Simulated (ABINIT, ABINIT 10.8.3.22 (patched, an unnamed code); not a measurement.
## Quasiparticle gap of RbH (Fm-3m) in ABINIT

Wanted: ground state, empty states, screening and self-energy for RbH (Fm-3m).

Program: ABINIT 10.8.3.22 (patched build). Level of theory: LDA and many-body steps on it, plane waves. Results are calculated unless marked as measured.

The database entry behind the starting cell differs from later determinations by our own check (0.1 to 0.3 % short, probably kX units), so it need not match the best structure at ambient conditions.

### Step 1. The structure

The structure is cubic, space group Fm-3m (No. 225). Conventional cell: a = 6.037 Å, b = 6.037 Å, c = 6.037 Å, α = 90.00°, β = 90.00°, γ = 90.00°. Nearest to Rb lie 6 H at 3.02 Å. H has 6 Rb at 3.02 Å nearest. Farther neighbours are not listed.

The cell and positions come from the Crystallography Open Database and are kept as given unless a step says otherwise.

### Step 2. Ground state

This step: ABINIT 10.8.3.22 (patched build); DFT, LDA, plane waves, norm-conserving pseudopotentials.

The ground-state density comes first.

Input file run.abi:

```
acell 3*1.0 Angstrom
rprim 
  0.000000000000 3.018500000000 3.018500000000
  3.018500000000 0.000000000000 3.018500000000
  3.018500000000 3.018500000000 0.000000000000
ntypat 2
znucl 37 1
natom 2
typat 1 2
xred 
  0.000000000000 0.000000000000 0.000000000000
  0.500000000000 0.500000000000 0.500000000000
pp_dirpath "pseudos"
pseudos "Rb.upf, H.upf"
ecut 31
ngkpt 6 6 6
nshiftk 1
shiftk 0 0 0
kptopt 1
chksymbreak 0
nband 10
occopt 1
tolvrs 1e-10
nstep 60
prtwf 0
optforces 0
optstress 0
indata_prefix "in"
outdata_prefix "out"
tmpdata_prefix "tmp"
```

Started as:

```bash
$ abinit run.abi > log
```

Numbers of over 12 decimals in the logs are rounded to 6 here.

The log of the run:

```text
.Version 10.8.3.22 of ABINIT. v10.8.2 released Aug 2026.

 Symmetries : space group Fm -3 m (#225); Bravais cF (face-center cubic)
================================================================================
 Values of the parameters that define the memory need of the present run
     intxc =       0    ionmov =       0      iscf =       7    lmnmax =       6
     lnmax =       6     mgfft =      45  mpssoang =       3    mqgrid =    3001
     natom =       2  nloc_mem =       1    nspden =       1   nspinor =       1
    nsppol =       1      nsym =      48    n1xccc =    2501    ntypat =       2
    occopt =       1   xclevel =       1
-    mband =          10        mffmem =           1         mkmem =          16
       mpw =        3076          nfft =       91125          nkpt =          16
================================================================================
  Rough estimation (10% accuracy) of disk space for files :
================================================================================

--------------------------------------------------------------------------------
------------- Echo of variables that govern the present computation ------------
--------------------------------------------------------------------------------
 -outvars: echo values of preprocessed input variables --------
            acell      1.8897261259E+00  1.8897261259E+00  1.8897261259E+00 Bohr

      chksymbreak           0
             ecut      3.10000000E+01 Hartree
-          fftalg         112

              ixc       -1012
              kpt      0.00000000E+00  0.00000000E+00  0.00000000E+00
                       1.66666667E-01  0.00000000E+00  0.00000000E+00
                       3.33333333E-01  0.00000000E+00  0.00000000E+00
                       5.00000000E-01  0.00000000E+00  0.00000000E+00
                       1.66666667E-01  1.66666667E-01  0.00000000E+00
                       3.33333333E-01  1.66666667E-01  0.00000000E+00
                       5.00000000E-01  1.66666667E-01  0.00000000E+00
                      -3.33333333E-01  1.66666667E-01  0.00000000E+00
                      -1.66666667E-01  1.66666667E-01  0.00000000E+00
   [... 5 further rows ...]
                      -3.33333333E-01  3.33333333E-01  1.66666667E-01
                      -3.33333333E-01  5.00000000E-01  1.66666667E-01
         kptrlatt        6    0    0      0    6    0      0    0    6
          kptrlen      4.84012186E+01
P           mkmem          16
            natom           2
            nband          10
            ngfft          45      45      45
             nkpt          16
            nstep          60
             nsym          48
           ntypat           2
              occ      2.000000  2.000000  2.000000  2.000000  2.000000  0.000000
                       0.000000  0.000000  0.000000  0.000000
        optforces           0
        optstress           0
            prtwf           0
            rprim      0.0000000000E+00  3.0185000000E+00  3.0185000000E+00
[...]
spgroup         225

           tolvrs      1.00000000E-10

             xred      0.0000000000E+00  0.0000000000E+00  0.0000000000E+00
[...]
znucl       37.00000    1.00000

================================================================================

 chkinp: Checking input parameters for consistency.

================================================================================
== DATASET  1 ==================================================================
-   mpi_nproc: 1, omp_nthreads: -1 (-1 if OMP is not activated)

--- !DatasetInfo
iteration_state: {dtset: 1, }
dimensions: {natom: 2, nkpt: 16, mband: 10, nsppol: 1, nspinor: 1, nspden: 1, mpw: 3076, }
cutoff_energies: {ecut:  31.0, pawecutdg:  -1.0, }
electrons: {nelect:   1.00000000E+01, charge:   0.00000000E+00, occopt:   1.00000000E+00, tsmear:   1.00000000E-02, }

 Real(R)+Recip(G) space primitive vectors, cartesian coordinates (Bohr,Bohr^-1):
 R(1)=  0.0000000  5.7041383  5.7041383  G(1)= -0.0876557  0.0876557  0.0876557
 R(2)=  5.7041383  0.0000000  5.7041383  G(2)=  0.0876557 -0.0876557  0.0876557
 R(3)=  5.7041383  5.7041383  0.0000000  G(3)=  0.0876557  0.0876557 -0.0876557
 Unit cell volume ucvol=  3.7119331E+02 bohr^3
 Angles (23,13,12)=  6.00000000E+01  6.00000000E+01  6.00000000E+01 degrees

 getcut: wavevector=  0.0000  0.0000  0.0000  ngfft=  45  45  45
         ecut(hartree)=     31.000   => boxcut(ratio)=   2.17621

--- Pseudopotential description ------------------------------------------------
- Rb Generated using ONCVPSP code by D. R. Hamann
- 37.00000   9.00000  180309                  znucl, zion, pspdat
12 -1012 2 -1 2226                            pspcod,pspxc,lmax,lloc,mmax
     nproj     2     2     2
  pspatm : epsatm=   34.43095479
         --- l  ekb(1:nproj) -->
[...]
pspatm: atomic psp has been read  and splines computed

- H Generated using ONCVPSP code by D. R. Hamann
-  1.00000   1.00000  180309                  znucl, zion, pspdat
12 -1012 1 -1 1180                            pspcod,pspxc,lmax,lloc,mmax
     nproj     2     1     0
  pspatm : epsatm=    0.35439867
         --- l  ekb(1:nproj) -->
             0   -1.665338   -0.519510
             1   -0.275071
 pspatm: atomic psp has been read  and splines computed

   3.47853535E+02                                ecore*ucvol(ha*bohr**3)
--------------------------------------------------------------------------------

_setup2: Arith. and geom. avg. npw (full set) are    3060.986    3060.971

================================================================================

--- !BeginCycle
iteration_state: {dtset: 1, }
solver: {iscf: 7, nstep: 60, nline: 4, wfoptalg: 0, }
tolerances: {tolvrs: 1.00E-10, }

     iter   Etot(hartree)      deltaE(h)  residm     vres2
 ETOT  1  -27.669503584861    -2.767E+01 5.615E-02 1.836E+02
 ETOT  2  -27.695580894788    -2.608E-02 1.393E-03 1.113E+00
 ETOT  3  -27.695826677725    -2.458E-04 3.842E-04 3.076E-01
 ETOT  4  -27.695845128076    -1.845E-05 1.311E-04 5.161E-04
 ETOT  5  -27.695845149975    -2.190E-08 7.291E-05 8.949E-05
 ETOT  6  -27.695845156260    -6.285E-09 3.107E-05 1.949E-06
 ETOT  7  -27.695845156303    -4.323E-11 2.389E-05 2.950E-07
 ETOT  8  -27.695845156320    -1.679E-11 1.100E-05 2.323E-10
 ETOT  9  -27.695845156319     7.994E-13 8.053E-06 2.023E-12

 At SCF step    9       vres2   =  2.02E-12 < tolvrs=  1.00E-10 =>converged.

--- !ResultsGS
iteration_state: {dtset: 1, }
comment   : Summary of ground state results
lattice_vectors:
- [  0.0000000,   5.7041383,   5.7041383, ]
- [  5.7041383,   0.0000000,   5.7041383, ]
- [  5.7041383,   5.7041383,   0.0000000, ]
lattice_lengths: [   8.06687,    8.06687,    8.06687, ]
lattice_angles: [ 60.000,  60.000,  60.000, ] # degrees, (23, 13, 12)
lattice_volume:   3.7119331E+02
convergence: {deltae:  7.994E-13, res2:  2.023E-12, residm:  8.053E-06, diffor:  0.000E+00, }
etotal    :  -2.76958452E+01
entropy   :   0.00000000E+00
fermie    :  -2.02276083E-02
cartesian_stress_tensor: null
pressure_GPa: null
xred      :
- [  0.0000E+00,   0.0000E+00,   0.0000E+00, Rb]
- [  5.0000E-01,   5.0000E-01,   5.0000E-01,  H]
cartesian_forces: null
force_length_stats: {min: null, max: null, mean: null, }

 Integrated electronic density in atomic spheres:
 ------------------------------------------------
 Atom  Sphere_radius  Integrated_density
    1        2.00000          6.01092722
    2        2.00000          1.08745979
================================================================================

 ----iterations are completed or convergence reached----

 Mean square residual over all n,k,spin=   54.135E-09; max=  80.528E-07
 reduced coordinates (array xred) for    2 atoms
       0.000000000000      0.000000000000      0.000000000000
       0.500000000000      0.500000000000      0.500000000000
 rms dE/dt=  0.0000E+00; max dE/dt=  0.0000E+00; dE/dt below (all hartree)
    1       0.000000000000      0.000000000000      0.000000000000
    2       0.000000000000      0.000000000000      0.000000000000

 cartesian coordinates (angstrom) at end:
    1      0.000000     0.000000     0.000000
    2      3.018500     3.018500     3.018500
 length scales=  1.889726125908  1.889726125908  1.889726125908 bohr
              =  1.000000000000  1.000000000000  1.000000000000 angstroms
 prteigrs : about to open file out_EIG
 Fermi (or HOMO) energy (hartree) =  -0.02023   Average Vxc (hartree)=  -0.27963
 Eigenvalues (hartree) for nkpt=  16  k points:
 kpt#   1, nband= 10, wtk=  0.00463, kpt=  0.0000  0.0000  0.0000 (reduced coord)
  -0.98069   -0.38849   -0.38849   -0.38849   -0.09378    0.22017    0.22210    0.22210
   0.22210    0.29067
 prteigrs : prtvol=0 or 1, do not print more k-points.

--- !EnergyTerms
iteration_state     : {dtset: 1, }
comment             : Components of total free energy in Hartree
kinetic             :  7.76179790734984E+00
hartree             :  5.18620484812764E+00
xc                  : -7.34362867565801E+00
Ewald energy        : -1.73371445621375E+01
psp_core            :  9.37122321212421E-01
local_psp           : -1.56243138633674E+01
non_local_psp       : -1.27588313184647E+00
total_energy        : -2.76958451563195E+01
total_energy_eV     : -7.53642339957492E+02
band_energy         : -4.41867222934646E+00

== END DATASET(S) ==============================================================
================================================================================

 -outvars: echo values of variables after computation  --------
           etotal     -2.7695845156E+01
            nband          10
             nkpt          16
          spgroup         225
 [... the other variables as echoed above ...]

 Calculation completed.
```

Wall time 15 s (1 MPI rank of Arm Neoverse V1, shared host); peak memory 0.08 GiB.

This step gave:

```yaml
total_energy: -753.6423 eV
gap: 2.536 eV
k_of_the_valence_top: 0.5, 0, 0
k_of_the_conduction_bottom: 0.5, 0, 0
least_direct_gap: 2.536 eV
```

The gap is direct, at (0.500, 0.000, 0.000).

(Continued in part 2 of 3.)

[Paths, hosts, dates, memory and timing lines, banners, echoed tables and standing remarks are left out of the program output.]

[Logs are printed without paths, hosts, clocks, repeated set-up lines and the standing remarks that a program may print on its own settings, such as how far it seeks lower states.]

[Runs of the session that timed out or met a known fault of the program may be left out.]

[Hosts, paths, dates, database ids (printed as entryN), source tags and the programs' standing remarks are cut or masked in the printed files.]

[G0W0 gaps are taken among the corrected bands and points alone; a level outside them can change the order at an edge.]

[Where the unnamed code stands beside ABINIT at settings called matched, ABINIT's density can come from a denser mesh and the files from another edition; pairs whose starting gaps differed by over 0.03 eV were left out, so agreement reads better than it is.]
